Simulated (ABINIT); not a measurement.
# How the form of the self-energy moves the gap of CsAuBr3 (I4/mmm), part 2 of 2

How much does the gap of CsAuBr3 (I4/mmm) depend on the approximation to the self-energy?

ABINIT 10.8.3; LDA and many-body steps on it, plane waves. Known limits of the many-body steps: not at the basis limit; d shell near the gap, gap tends to lie low; no spin-orbit coupling; coarse k mesh.

So far. Step 4 (G0W0, Godby-Needs plasmon pole): The gap on the mesh goes from 0.95 eV to 1.71 eV, a correction of +0.76 eV. Step 5 (G0W0, Hybertsen-Louie plasmon pole): Against G0W0 in ABINIT (2×2×2 mesh, 204 bands, screening to 114.3 eV, Godby-Needs plasmon pole), the gap moves by +0.131 eV.

### Step 6. G0W0, von der Linden-Horsch plasmon pole

Level of this step: G0W0 on LDA, plane waves, norm-conserving pseudopotentials (ABINIT).

File run.abi:

```
acell 3*1.0 Angstrom
rprim 
  -3.879600000000 3.879600000000 5.653950000000
  3.879600000000 -3.879600000000 5.653950000000
  3.879600000000 3.879600000000 -5.653950000000
ntypat 3
znucl 55 79 35
natom 10
typat 1 1 2 2 3 3 3 3 3 3
xred 
  0.750000000000 0.250000000000 0.500000000000
  0.250000000000 0.750000000000 0.500000000000
  0.000000000000 0.000000000000 0.000000000000
  0.500000000000 0.500000000000 0.000000000000
  0.222000000000 0.222000000000 0.444000000000
  0.222000000000 0.778000000000 0.000000000000
  0.778000000000 0.778000000000 0.556000000000
  0.778000000000 0.222000000000 0.000000000000
  0.712200000000 0.712200000000 0.000000000000
  0.287800000000 0.287800000000 0.000000000000
pp_dirpath "pseudos"
pseudos "Cs.upf, Au.upf, Br.upf"
ecut 28
ngkpt 2 2 2
nshiftk 1
shiftk 0 0 0
kptopt 1
chksymbreak 0
istwfk *1
occopt 1
irdwfk 1
optdriver 4
nband 204
gwcalctyp 0
ecutsigx 28
symsigma 1
nkptgw 2
kptgw 
  0.5000000000 0.0000000000 0.0000000000
  0.0000000000 0.0000000000 0.0000000000
bdgw 
  48 51
  48 51
ecuteps 4.2
irdscr 1
ppmodel 3
indata_prefix "in"
outdata_prefix "out"
tmpdata_prefix "tmp"
```

Run with:

```console
$ OMP_NUM_THREADS=1 mpirun -n 4 abinit run.abi > log
```

Numbers of over 12 decimals in the logs are rounded to 6 here.

The log of the run:

```text
.Version 10.8.3 of ABINIT. v10.8.2 released Aug 2026.

 Symmetries : space group I4/m m m (#139); Bravais tI (body-center tetrag.)
[... echo of the input left out ...]
== DATASET  1 ==================================================================
-   mpi_nproc: 4, omp_nthreads: 1 (-1 if OMP is not activated)

--- !DatasetInfo
iteration_state: {dtset: 1, }
dimensions: {natom: 10, nkpt: 4, mband: 204, nsppol: 1, nspinor: 1, nspden: 1, mpw: 16300, }
cutoff_energies: {ecut:  28.0, pawecutdg:  -1.0, }
[...]
Band     E0 <VxcDFT>   SigX SigC(E0)      Z dSigC/dE  Sig(E)    E-E0       E
[...]
50   3.722 -17.770 -15.016  -0.999   0.844  -0.185 -16.289   1.481   5.203
       51   4.837 -14.850 -11.061  -2.140   0.856  -0.168 -13.438   1.412   6.249

== END DATASET(S) ==============================================================
================================================================================

 -outvars: echo values of variables after computation  --------
           etotal      0.0000000000E+00
            nband         204
             nkpt           4
          spgroup         139
 [... the other variables as echoed above ...]

 Calculation completed.
```

It took 1.7 min on 4 MPI ranks of Intel Xeon Platinum 8488C (Sapphire Rapids), shared host; peak memory 8.4 GiB.

This step gave:

```yaml
g0w0_gap_on_the_points_computed: 1.829 eV
starting_gap_on_the_mesh: 0.9502 eV
k_of_the_valence_top: 0.5, 0, 0
k_of_the_conduction_bottom: 0.5, 0, 0
least_direct_g0w0_gap_on_the_computed_points: 1.829 eV
```

Against G0W0 in ABINIT (2×2×2 mesh, 204 bands, screening to 114.3 eV, Godby-Needs plasmon pole), the gap moves by +0.115 eV.

### Step 7. One-shot Hartree-Fock

This step: one-shot Hartree-Fock on LDA, plane waves, norm-conserving pseudopotentials.

run.abi, as its differences from that of step 6:

```diff
@@ -32,4 +32,4 @@
 optdriver 4
-nband 204
-gwcalctyp 0
+nband 53
+gwcalctyp 5
 ecutsigx 28
@@ -43,5 +43,4 @@
   48 51
-ecuteps 4.2
-irdscr 1
-ppmodel 3
+ixc_sigma 40
+fftgw 31
 indata_prefix "in"
```

The log of the run:

```text
.Version 10.8.3 of ABINIT. v10.8.2 released Aug 2026.

 Symmetries : space group I4/m m m (#139); Bravais tI (body-center tetrag.)
[... echo of the input left out ...]
== DATASET  1 ==================================================================
-   mpi_nproc: 4, omp_nthreads: 1 (-1 if OMP is not activated)

--- !DatasetInfo
iteration_state: {dtset: 1, }
dimensions: {natom: 10, nkpt: 4, mband: 53, nsppol: 1, nspinor: 1, nspden: 1, mpw: 16300, }
cutoff_energies: {ecut:  28.0, pawecutdg:  -1.0, }
[...]
Band     E0 <VxcDFT>   SigX SigC(E0)      Z dSigC/dE  Sig(E)    E-E0       E
[...]
50   3.722 -17.770 -15.016   0.000   1.000   0.000 -15.016   2.754   6.476
       51   4.837 -14.850 -11.061   0.000   1.000   0.000 -11.061   3.788   8.625

== END DATASET(S) ==============================================================
================================================================================

 -outvars: echo values of variables after computation  --------
           etotal      0.0000000000E+00
            nband          53
             nkpt           4
          spgroup         139
 [... the other variables as echoed above ...]

 Calculation completed.
```

Run time: 37 s. Hardware: 4 MPI ranks; peak memory 7.8 GiB.

This step gave:

```
quasiparticle gap on the points computed              : 5.791 eV
starting gap on the mesh                              : 0.9502 eV
k of the valence top                                  : 0.5, 0, 0
k of the conduction bottom                            : 0.5, 0, 0
least direct quasiparticle gap on the computed points : 5.791 eV
```

Against G0W0 in ABINIT (2×2×2 mesh, 204 bands, screening to 114.3 eV, Godby-Needs plasmon pole), the gap moves by +4.077 eV.

### Step 8. Side by side

Times are wall times on 4 MPI ranks of Intel Xeon Platinum 8488C (Sapphire Rapids), shared host, good to a factor of about two. A run's time includes the screening step that it read.

```csv
run,mesh,bands,screening cutoff (eV),DFT gap (eV),gap on the mesh (eV),direct (eV),ε∞ used,time
"G0W0, Godby-Needs plasmon pole",2×2×2,204,114.3,0.950,1.714,1.714,21.14,7.3 min
"G0W0, Hybertsen-Louie plasmon pole",2×2×2,204,114.3,0.950,1.845,1.845,21.14,7.3 min
"G0W0, von der Linden-Horsch plasmon pole",2×2×2,204,114.3,0.950,1.829,1.829,21.14,7.2 min
one-shot Hartree-Fock,2×2×2,-,-,0.950,5.791,5.791,-,37 s
```

### Step 9. Outcome

| Property | Result |
| --- | --- |
| G0W0, Godby-Needs plasmon pole | 1.714 eV |
| G0W0, Hybertsen-Louie plasmon pole | 1.845 eV |
| G0W0, von der Linden-Horsch plasmon pole | 1.829 eV |
| one-shot Hartree-Fock | 5.791 eV |
| known limits | not at the basis limit; d shell near the gap, gap tends to lie low; no spin-orbit coupling; coarse k mesh |

What this shows: G0W0, Hybertsen-Louie plasmon pole: +0.131 eV against G0W0, Godby-Needs plasmon pole. G0W0, von der Linden-Horsch plasmon pole: +0.115 eV against G0W0, Godby-Needs plasmon pole. One-shot Hartree-Fock: +4.077 eV against G0W0, Godby-Needs plasmon pole. Bare exchange alone opens the gap to 5.79 eV; against G0W0, correlation takes back 4.08 eV. Bands and cutoff are finite, so the gap is not at the basis limit. The miss can reach some tenths of an eV and take either sign; the mesh is an error of its own. In the G0W0 runs levels were corrected at 2 k points alone, so a gap called «on the mesh» is the least over those, and an edge elsewhere would be missed. A denser mesh or path gives a starting gap of 0.88 eV: the GW mesh misses a band edge, so its gaps are not the fundamental one. The 2×2×2 mesh is coarse for this cell, which bears on the long-range parts of exchange and screening. A d shell, filled or nearly so, lies near the gap. One-shot GW converges very slowly in bands there, not always from below, and on a semilocal start the gap tends to come out low; starts rich in exact exchange can overshoot instead. The many-body steps are scalar-relativistic: spin-orbit coupling is not in them.

[Paths, hosts, dates, memory and timing lines, banners, echoed tables and standing remarks are left out of the program output.]

[Logs are printed without paths, hosts, clocks, repeated set-up lines and the standing remarks that a program may print on its own settings, such as how far it seeks lower states.]

[Runs of the session that timed out or met a known fault of the program may be left out.]

[Hosts, paths, dates, database ids (printed as entryN), source tags and the programs' standing remarks are cut or masked in the printed files.]

[G0W0 gaps are taken among the corrected bands and points alone; a level outside them can change the order at an edge.]

[Where the unnamed code stands beside ABINIT at settings called matched, ABINIT's density can come from a denser mesh and the files from another edition; pairs whose starting gaps differed by over 0.03 eV were left out, so agreement reads better than it is.]
